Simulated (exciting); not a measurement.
# Cl K-edge absorption of SrClF, all-electron BSE

Wanted: the near-edge spectrum and the bound core excitons at the Cl K edge of SrClF.

Calculated with exciting sodium; X-ray absorption, core-level Bethe-Salpeter equation, exchange and statically screened direct term, Tamm-Dancoff, all-electron LAPW+lo LDA.

Most raw output is cut from this account.

### Step 1. Set-up

It takes space group P4/nmm (No. 129, tetragonal). Conventional cell: a = 4.126 Å, b = 4.126 Å, c = 6.958 Å, α = 90.00°, β = 90.00°, γ = 90.00°. Nearest to Sr lie 4 F at 2.49 Å and 6 Cl at 3.07 to 3.89 Å. Nearest to Cl lie 6 Sr at 3.07 to 3.89 Å. F has 4 Sr at 2.49 Å nearest. Farther neighbours and most contacts between anions are not listed.

Structure file:

```cif
data_structure
_symmetry_space_group_name_H-M 'P 1'
_symmetry_Int_Tables_number 1
_cell_length_a 4.1259
_cell_length_b 4.1259
_cell_length_c 6.9579
_cell_angle_alpha 90.000
_cell_angle_beta 90.000
_cell_angle_gamma 90.000
_cell_volume 118.44
loop_
_atom_site_label
_atom_site_type_symbol
_atom_site_fract_x
_atom_site_fract_y
_atom_site_fract_z
_atom_site_occupancy
Sr1 Sr 0.00000 0.50000 0.79850 1
Sr2 Sr 0.50000 0.00000 0.20150 1
Cl3 Cl 0.00000 0.50000 0.35710 1
Cl4 Cl 0.50000 0.00000 0.64290 1
F5 F 0.50000 0.50000 0.00000 1
F6 F 0.00000 0.00000 0.00000 1
```

Differences between curves are given as r.m.s. difference over r.m.s. height.

### Step 2. The self-consistent potential

The species files are the program's own, with muffin-tin radii set in the input.

input.xml

```
<input>
  <title>SrClF</title>
  <structure speciespath="." autormt="false" epslat="1.0e-5">
    <crystal>
      <basevect>7.7968210162 0.0000000000 0.0000000000</basevect>
      <basevect>0.0000000000 7.7968210162 0.0000000000</basevect>
      <basevect>0.0000000000 0.0000000000 13.1485254001</basevect>
    </crystal>
    <species speciesfile="Sr.xml" rmt="2.464">
      <atom coord="0.0000000000 0.5000000000 0.7985000000"/>
      <atom coord="0.5000000000 0.0000000000 0.2015000000"/>
    </species>
    <species speciesfile="Cl.xml" rmt="2.300">
      <atom coord="0.0000000000 0.5000000000 0.3571000000"/>
      <atom coord="0.5000000000 0.0000000000 0.6429000000"/>
    </species>
    <species speciesfile="F.xml" rmt="2.108">
      <atom coord="0.5000000000 0.5000000000 0.0000000000"/>
      <atom coord="0.0000000000 0.0000000000 0.0000000000"/>
    </species>
  </structure>
  <groundstate do="fromscratch" xctype="LDA_PW" ngridk="4 4 2" rgkmax="7" gmaxvr="14" nempty="8" swidth="0.001" maxscl="100" epsengy="1e-5"/>
</input>
```

Started as:

```
> OMP_NUM_THREADS=1 mpirun -n 4 exciting
```

Wall time 44 s (4 MPI ranks of Arm Neoverse V1, shared host).

The mesh shows a gap of 5.62 eV. Core levels (Dirac, from the valence top):

```tsv
atom	level	energy (eV)
Cl	1s1/2	-2732.4
Cl	2s1/2	-242.5
Cl	2p1/2	-183.5
Cl	2p3/2	-181.8
```

### Step 3. A richer basis for the empty states

Each species file gets more local orbitals, built from u and its energy derivative at 0.15 Ha and u at 0.9 Ha.

input.xml is that of step 2.

SPECIES.xml, added lines

```
<lo l="L">  <!-- L = 0, 1, 2 -->
  <wf matchingOrder="0" trialEnergy="0.1500" searchE="false"/>
  <wf matchingOrder="1" trialEnergy="0.1500" searchE="false"/>
  <wf matchingOrder="0" trialEnergy="0.9000" searchE="false"/>
</lo>
```

Started as:

```
> OMP_NUM_THREADS=1 mpirun -n 4 exciting
```

Elapsed: 48 s, on 4 MPI ranks.

Against the first ground state the total energy moves by -8 meV an atom and the gap by -0.01 eV.

### Step 4. Screening, kernels and BSE for Cl atom 3

The absorber has 1 Sr at 3.07 Å, 4 Sr at 3.11 Å, 4 F at 3.23 Å and 4 Cl at 3.53 Å (13-fold, site symmetry 4mm).

Edit input.xml of step 3 so:

```diff
@@ -21,3 +21,20 @@
   </structure>
-  <groundstate do="fromscratch" xctype="LDA_PW" ngridk="4 4 2" rgkmax="7" gmaxvr="14" nempty="8" swidth="0.001" maxscl="100" epsengy="1e-5"/>
+  <groundstate do="skip" xctype="LDA_PW" ngridk="4 4 2" rgkmax="7" gmaxvr="14" nempty="8" swidth="0.001" maxscl="100" epsengy="1e-5"/>
+  <xs xstype="BSE" ngridk="3 3 2" ngridq="3 3 2" vkloff="0.097 0.273 0.493" rgkmax="7" nempty="54" gqmax="3" lmaxapwwf="5" lmaxemat="2" broad="0.01654" tevout="true">
+    <energywindow intv="100.174 101.791" points="439"/>
+    <screening screentype="full" nempty="83"/>
+    <BSE xas="true" xasspecies="2" xasatom="1" xasedge="K" bsetype="singlet" nstlxas="1 50"/>
+    <qpointset>
+      <qpoint>0 0 0</qpoint>
+    </qpointset>
+    <plan>
+      <doonly task="xsgeneigvec"/>
+      <doonly task="writepmatxs"/>
+      <doonly task="scrgeneigvec"/>
+      <doonly task="scrwritepmat"/>
+      <doonly task="screen"/>
+      <doonly task="scrcoulint"/>
+      <doonly task="exccoulint"/>
+    </plan>
+  </xs>
 </input>
```

input.xml for the last start (plan only)

```
  <plan>
    <doonly task="bse"/>
  </plan>
```

Started as:

```
> OMP_NUM_THREADS=1 mpirun -n 4 exciting
> OMP_NUM_THREADS=4 exciting
```

Elapsed: 12 min, on 4 MPI ranks.

Wall time by task: xsgeneigvec 6.8 s, writepmatxs 6.3 s, scrgeneigvec 5.5 s, scrwritepmat 4.7 s, screen 98 s, scrcoulint 2.1 min, exccoulint 7.4 min, bse 4.2 s.

The Cl K spectrum of Cl atom 3 (energy from the Kohn–Sham onset, core level to the lowest empty state found on the meshes used, 2737.89 eV; the ground-state mesh sets it, and the shifted mesh has its lowest transition 0.37 eV above it; Im ε scaled to the maximum of the singlet run; cut below the end of the band set):

```tsv
E (eV)	isotropic	ε ⊥ c	ε ∥ c
-4.0	0.02	0.02	0.02
-3.5	0.03	0.03	0.02
-3.0	0.03	0.04	0.03
-2.5	0.04	0.05	0.04
-2.0	0.07	0.07	0.05
-1.5	0.11	0.12	0.08
-1.0	0.21	0.24	0.14
-0.5	0.49	0.59	0.30
0.0	0.96	1.11	0.67
0.5	0.90	0.82	1.05
1.0	0.59	0.57	0.62
1.5	0.41	0.42	0.38
2.0	0.32	0.33	0.32
2.5	0.28	0.26	0.33
3.0	0.24	0.21	0.31
3.5	0.21	0.18	0.27
4.0	0.20	0.16	0.28
4.5	0.21	0.17	0.28
5.0	0.18	0.15	0.23
5.5	0.16	0.13	0.21
6.0	0.14	0.12	0.17
6.5	0.15	0.15	0.16
7.0	0.15	0.16	0.13
7.5	0.14	0.15	0.10
8.0	0.14	0.16	0.09
8.5	0.15	0.19	0.09
9.0	0.18	0.20	0.12
9.5	0.16	0.16	0.15
10.0	0.12	0.13	0.12
10.5	0.11	0.10	0.11
11.0	0.12	0.11	0.15
11.5	0.15	0.13	0.18
12.0	0.16	0.14	0.20
12.5	0.17	0.14	0.24
13.0	0.17	0.14	0.22
13.5	0.16	0.16	0.17
14.0	0.14	0.15	0.11
14.5	0.12	0.14	0.08
15.0	0.11	0.13	0.07
15.5	0.12	0.15	0.07
16.0	0.14	0.18	0.06
16.5	0.13	0.17	0.06
17.0	0.12	0.14	0.07
17.5	0.12	0.13	0.09
18.0	0.11	0.12	0.09
18.5	0.12	0.13	0.09
19.0	0.12	0.13	0.11
```

Maxima (height): 0.1 eV (1.00), 6.7 eV (0.15), 8.9 eV (0.18) and 12.4 eV (0.17).

The Hamiltonian has 1800 rows. The lowest groups of eigenvalues and the brightest ones, on the scale above (the program counts from the shifted mesh's onset, 0.37 eV higher). Core spinors bring spin-forbidden partners, so dark means forbidden by spin or by symmetry, and the shifted mesh splits states that symmetry would keep together:

```tsv
energy (eV)	states within 10 meV	relative strength
-1.316	2	0.0037
-1.031	2	0.014
-0.457	2	3.0e-4
-0.266	2	0.48
-0.188	2	0.039
-0.120	2	0.042
-0.091	2	0.17
-0.066	2	0.26
0.107	2	1.00
0.296	2	0.22
0.423	2	0.41
0.574	2	0.21
```

### Step 5. Independent particles

Edit input.xml of step 4 so:

```diff
@@ -25,3 +25,3 @@
     <screening screentype="full" nempty="83"/>
-    <BSE xas="true" xasspecies="2" xasatom="1" xasedge="K" bsetype="singlet" nstlxas="1 50"/>
+    <BSE xas="true" xasspecies="2" xasatom="1" xasedge="K" bsetype="IP" nstlxas="1 50"/>
     <qpointset>
@@ -30,9 +30,3 @@
     <plan>
-      <doonly task="xsgeneigvec"/>
-      <doonly task="writepmatxs"/>
-      <doonly task="scrgeneigvec"/>
-      <doonly task="scrwritepmat"/>
-      <doonly task="screen"/>
-      <doonly task="scrcoulint"/>
-      <doonly task="exccoulint"/>
+      <doonly task="bse"/>
     </plan>
```

Started as:

```
> OMP_NUM_THREADS=4 exciting
```

Run time: 1.5 s. Hardware: 4 threads.

Maxima (height): 3.9 eV (0.41), 5.7 eV (0.28), 7.8 eV (0.23), 10.6 eV (0.26) and 14.8 eV (0.25); 1 lower ones aren't listed. The spectrum differs from the singlet run by 85 % r.m.s. Moving the earlier curve by +3.1 eV leaves 45 %. The highest maximum lies at 3.9 eV (0.41), against 0.1 eV (1.00).

### Step 6. Exchange alone

Edit input.xml of step 5 so:

```diff
@@ -25,3 +25,3 @@
     <screening screentype="full" nempty="83"/>
-    <BSE xas="true" xasspecies="2" xasatom="1" xasedge="K" bsetype="IP" nstlxas="1 50"/>
+    <BSE xas="true" xasspecies="2" xasatom="1" xasedge="K" bsetype="RPA" nstlxas="1 50"/>
     <qpointset>
```

Started as:

```
> OMP_NUM_THREADS=4 exciting
```

Run time: 6 s. Hardware: 4 threads.

Maxima (height): 3.9 eV (0.41), 5.7 eV (0.28), 7.8 eV (0.23), 10.6 eV (0.26) and 14.8 eV (0.25); 1 lower ones aren't listed. The spectrum is that of the independent-particle run within 1 %.

### Step 7. Local-field cutoff

Changed against the first singlet run: cutoff of the kernels (bohr⁻¹) from 3 to 1.5.

Edit input.xml of step 6 so:

```diff
@@ -22,6 +22,6 @@
   <groundstate do="skip" xctype="LDA_PW" ngridk="4 4 2" rgkmax="7" gmaxvr="14" nempty="8" swidth="0.001" maxscl="100" epsengy="1e-5"/>
-  <xs xstype="BSE" ngridk="3 3 2" ngridq="3 3 2" vkloff="0.097 0.273 0.493" rgkmax="7" nempty="54" gqmax="3" lmaxapwwf="5" lmaxemat="2" broad="0.01654" tevout="true">
+  <xs xstype="BSE" ngridk="3 3 2" ngridq="3 3 2" vkloff="0.097 0.273 0.493" rgkmax="7" nempty="54" gqmax="1.5" lmaxapwwf="5" lmaxemat="2" broad="0.01654" tevout="true">
     <energywindow intv="100.174 101.791" points="439"/>
     <screening screentype="full" nempty="83"/>
-    <BSE xas="true" xasspecies="2" xasatom="1" xasedge="K" bsetype="RPA" nstlxas="1 50"/>
+    <BSE xas="true" xasspecies="2" xasatom="1" xasedge="K" bsetype="singlet" nstlxas="1 50"/>
     <qpointset>
@@ -30,3 +30,6 @@
     <plan>
-      <doonly task="bse"/>
+      <doonly task="xsgeneigvec"/>
+      <doonly task="screen"/>
+      <doonly task="scrcoulint"/>
+      <doonly task="exccoulint"/>
     </plan>
```

input.xml for the last start (plan only)

```
  <plan>
    <doonly task="bse"/>
  </plan>
```

Started as:

```
> OMP_NUM_THREADS=1 mpirun -n 4 exciting
> OMP_NUM_THREADS=4 exciting
```

Elapsed: 2.3 min, on 4 MPI ranks.

These settings are cheaper. The spectrum differs from the singlet run by 22 % r.m.s. Moving the earlier curve by +0.3 eV leaves 11 %. The highest maximum lies at 0.4 eV (0.84), against 0.1 eV (1.00). The first bright state moves from -0.27 to -0.21 eV. The kernels miss the short-range part of the Coulomb interaction, its components above their cutoff.

```tsv
E (eV)	first run	this run
-4.0	0.02	0.02
-3.0	0.03	0.03
-2.0	0.07	0.05
-1.0	0.21	0.13
0.0	0.96	0.64
1.0	0.59	0.66
2.0	0.32	0.36
3.0	0.24	0.27
4.0	0.20	0.23
5.0	0.18	0.20
6.0	0.14	0.15
7.0	0.15	0.16
8.0	0.14	0.14
9.0	0.18	0.19
10.0	0.12	0.14
11.0	0.12	0.12
12.0	0.16	0.17
13.0	0.17	0.18
14.0	0.14	0.15
15.0	0.11	0.12
16.0	0.14	0.15
17.0	0.12	0.13
18.0	0.11	0.12
19.0	0.12	0.14
```

### Step 8. Coarser mesh

Changed against the first singlet run: k mesh from 3×3×2 to 2×2×1.

Edit input.xml of step 7 so:

```diff
@@ -22,3 +22,3 @@
   <groundstate do="skip" xctype="LDA_PW" ngridk="4 4 2" rgkmax="7" gmaxvr="14" nempty="8" swidth="0.001" maxscl="100" epsengy="1e-5"/>
-  <xs xstype="BSE" ngridk="3 3 2" ngridq="3 3 2" vkloff="0.097 0.273 0.493" rgkmax="7" nempty="54" gqmax="1.5" lmaxapwwf="5" lmaxemat="2" broad="0.01654" tevout="true">
+  <xs xstype="BSE" ngridk="2 2 1" ngridq="2 2 1" vkloff="0.097 0.273 0.493" rgkmax="7" nempty="54" gqmax="3" lmaxapwwf="5" lmaxemat="2" broad="0.01654" tevout="true">
     <energywindow intv="100.174 101.791" points="439"/>
@@ -31,2 +31,5 @@
       <doonly task="xsgeneigvec"/>
+      <doonly task="writepmatxs"/>
+      <doonly task="scrgeneigvec"/>
+      <doonly task="scrwritepmat"/>
       <doonly task="screen"/>
```

input.xml for the last start (plan only)

```
  <plan>
    <doonly task="bse"/>
  </plan>
```

The job ended after 2.4 min (4 MPI ranks).

These settings are cheaper. Against the singlet run the r.m.s. difference is 16 %. The highest maximum lies at 0.1 eV (1.15), against 0.1 eV (1.00). The first bright state moves from -0.27 to -0.98 eV. The lowest bare transition of this run lies at 1.06 eV, against 0.37. A coarse mesh samples few band energies, and it inflates the long-range part of the attraction.

```tsv
E (eV)	first run	this run
-4.0	0.02	0.02
-3.0	0.03	0.04
-2.0	0.07	0.08
-1.0	0.21	0.27
0.0	0.96	1.11
1.0	0.59	0.55
2.0	0.32	0.29
3.0	0.24	0.19
4.0	0.20	0.14
5.0	0.18	0.12
6.0	0.14	0.16
7.0	0.15	0.14
8.0	0.14	0.15
9.0	0.18	0.18
10.0	0.12	0.11
11.0	0.12	0.12
12.0	0.16	0.15
13.0	0.17	0.19
14.0	0.14	0.20
15.0	0.11	0.20
16.0	0.14	0.17
17.0	0.12	0.12
18.0	0.11	0.12
19.0	0.12	0.14
```

### Step 9. The levels of theory side by side

```tsv
level	curve passes 0.15 (eV)	highest maximum (eV)	its height
IP	1.6	3.9	0.41
RPA	1.6	3.9	0.41
singlet	-1.2	0.1	1.00
```

```tsv
E (eV)	IP	RPA	singlet
-4.0	0.01	0.01	0.02
-3.0	0.01	0.01	0.03
-2.0	0.01	0.01	0.07
-1.0	0.02	0.02	0.21
0.0	0.03	0.03	0.96
1.0	0.08	0.08	0.59
2.0	0.23	0.23	0.32
3.0	0.40	0.40	0.24
4.0	0.41	0.41	0.20
5.0	0.30	0.30	0.18
6.0	0.27	0.27	0.14
7.0	0.21	0.21	0.15
8.0	0.22	0.22	0.14
9.0	0.14	0.14	0.18
10.0	0.19	0.19	0.12
11.0	0.24	0.24	0.12
12.0	0.12	0.12	0.16
13.0	0.15	0.15	0.17
14.0	0.19	0.19	0.14
15.0	0.24	0.24	0.11
16.0	0.18	0.18	0.14
17.0	0.16	0.16	0.12
18.0	0.19	0.19	0.11
19.0	0.18	0.18	0.12
```

### Step 10. Outcome

```json
{
 "absorber and edge": "Cl K, atom 3",
 "surroundings": "1 Sr at 3.07 Å, 4 Sr at 3.11 Å, 4 F at 3.23 Å and 4 Cl at 3.53 Å (13-fold, site symmetry 4mm)",
 "first bright state": "-0.27 eV from the Kohn–Sham onset, on this mesh",
 "highest maximum": "0.1 eV",
 "cost of the BSE run": "12 min on 4 MPI ranks of Arm Neoverse V1, shared host; the last task ran on as many threads"
}
```

**Reading.** Is a core exciton bound? Undecided on this mesh: the first bright state (over 5 % of the brightest) lies at -0.27 eV from the Kohn–Sham onset and at -0.64 eV from the lowest bare transition of its own mesh; weaker or dark states reach down to -1.32 eV. Exchange alone changes the independent-particle spectrum by 0.1 % r.m.s. Binding energies aren't converged on 18 k points, and fine structure above the first lines is partly noise of the mesh. The kernel cutoff is low for a compact core orbital, so the effect of exchange is a lower bound. The zero comes from the unshifted 4×4×2 ground-state mesh; it is exact only where the band minimum lies on that mesh. The Kohn–Sham onset, 2738 eV, is no photon energy: the scale needs a rigid shift. No quasiparticle correction widens the gap or stretches the bands. Vibrations and energy-dependent lifetimes are left out. The structure is a published determination, not relaxed.

[Logs are printed without paths, hosts, clocks, repeated set-up lines and the standing remarks that a program may print on its own settings, such as how far it seeks lower states.]

[Hosts, paths, dates, database ids (printed as entryN), source tags and the programs' standing remarks are cut or masked in the printed files.]
